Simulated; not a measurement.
Records of electronic-structure calculations.

## CsCl (148 atoms) in the fluid state

The cell holds 148 atoms: 74 Cs and 74 Cl. Its edges and angles: a = 19.782 Å, b = 19.782 Å, c = 19.782 Å, α = 90.0°, β = 90.0°, γ = 90.0°. 148 atoms (74 Cs, 74 Cl) placed at random at 2.67 g/cm^3, melted at 1800 K for 10 ps at fixed volume with the Lennard-Jones and Coulomb ion parameters for SPC/E (Joung and Cheatham, J. Phys. Chem. B 112, 9020 (2008)), full charges. Snapshot at the end of a hold of 20 ps at 1030 K and fixed volume. The density is the measured one of the melt at 1030 K (2.6723 g/cm^3).

- method: Kohn-Sham DFT, PBE+D3(BJ), PAW (set soft_2), plane waves (and 1 further level or step)
- program: unnamed code
- settings of one run: cutoff 420 eV, 1×1×1 k-mesh, Fermi-Dirac occupations, smearing width 0.089 eV, threads 32, repeats 1×1×1
- cost: 5 runs, 21 min in all on 1 × NVIDIA GB200 with 32 threads of Arm Neoverse V2, shared host (the runs of this entry)
- notes: One k-point samples the zone, so gaps and level spacings can miss the band edges. The program’s warnings: xc potential rough in thin density. Between filled and empty levels lie 2.57 eV (at Γ alone); a semilocal functional tends to put such gaps too low. In a disordered cell it changes from sample to sample and from frame to frame. The pressure of a single frame lacks the kinetic term, about 0.26 GPa here. Only the Γ point is sampled, in a cell whose shortest periodic width is 20 Å. Spin–orbit coupling is left out, which matters for the levels of the heavy elements.
- mean temperature, second half (liquid at 1030 K): 984.3 K
- temperature swing, second half (liquid at 1030 K): 84.83 K
- mean pressure, second half (liquid at 1030 K): 0.0174 GPa
- slope of the conserved energy against time, by least squares (liquid at 1030 K): 0.0009 meV/atom/ps
- free energy per atom: -3377.0165 eV/atom
- pressure: -0.2322 GPa
- r.m.s. force component: 0.3579 eV/Å
- spacing of highest filled and lowest empty level: 2.573 eV
- wall time of the 5 DFT runs: 21 min

Liquid at 1030 K: by the end of the lags followed (0.94 ps), the least mobile element has a mean square displacement of 3.5 Å². Liquid at 1030 K: the slope of the later half of the mean square displacement gives diffusion coefficients of about 5.1e-5 cm²/s (Cl) and 6.0e-5 cm²/s (Cs); over so short a run these are rough.

## Ab initio dynamics of molten ZnBr2 (138 atoms)

The cell holds 138 atoms: 46 Zn and 92 Br. Cell: a = 17.097 Å, b = 17.097 Å, c = 17.097 Å, α = 90.0°, β = 90.0°, γ = 90.0°. 138 atoms (46 Zn, 92 Br) packed at random in a cube at 3.44 g/cm^3 and pushed apart as soft spheres, cations and anions kept from their own kind; a start for melting by ab initio MD, not an equilibrated structure. The density is the measured one of the melt at 700 K (3.4417 g/cm^3).

* method: Kohn-Sham DFT, PBE+D3(BJ), PAW (set soft_2), plane waves (and 1 further level or step)
* program: unnamed code
* settings of one run: cutoff 420 eV, 1×1×1 k-mesh, Fermi-Dirac occupations, smearing width 0.06 eV, threads 32, repeats 1×1×1
* cost: 6 runs, 19 min in all on 1 × NVIDIA GB200 with 32 threads of Arm Neoverse V2, shared host (the runs of this entry)
* notes: One k-point samples the zone, so gaps and level spacings can miss the band edges. The program’s warnings: xc potential rough in thin density. Between filled and empty levels lie 1.54 eV (at Γ alone); a semilocal functional tends to put such gaps too low. In a disordered cell it changes from sample to sample and from frame to frame. The pressure of a single frame lacks the kinetic term, about 0.27 GPa here.
* mean temperature, second half (liquid at 700 K): 706.5 K
* temperature swing, second half (liquid at 700 K): 45.72 K
* mean pressure, second half (liquid at 700 K): -0.2049 GPa
* slope of the conserved energy against time, by least squares (liquid at 700 K): -0.0289 meV/atom/ps
* free energy per atom: -2962.7224 eV/atom
* pressure: -0.24 GPa
* r.m.s. force component: 0.4954 eV/Å
* spacing of highest filled and lowest empty level: 1.543 eV
* wall time of the 6 DFT runs: 19 min

Melting at 1050 K: by the end of the lags followed (0.34 ps), the least mobile element has a mean square displacement of 1.0 Å², too little over such short lags to show that the memory of the start is lost. Melting at 1050 K: the mean temperature of 1209 K lies well off the 1050 K of the input, so the thermostat hasn't yet brought the run to equilibrium.

[Hosts, paths, dates, database ids (printed as entryN), source tags and the programs' standing remarks are cut or masked in the printed files.]
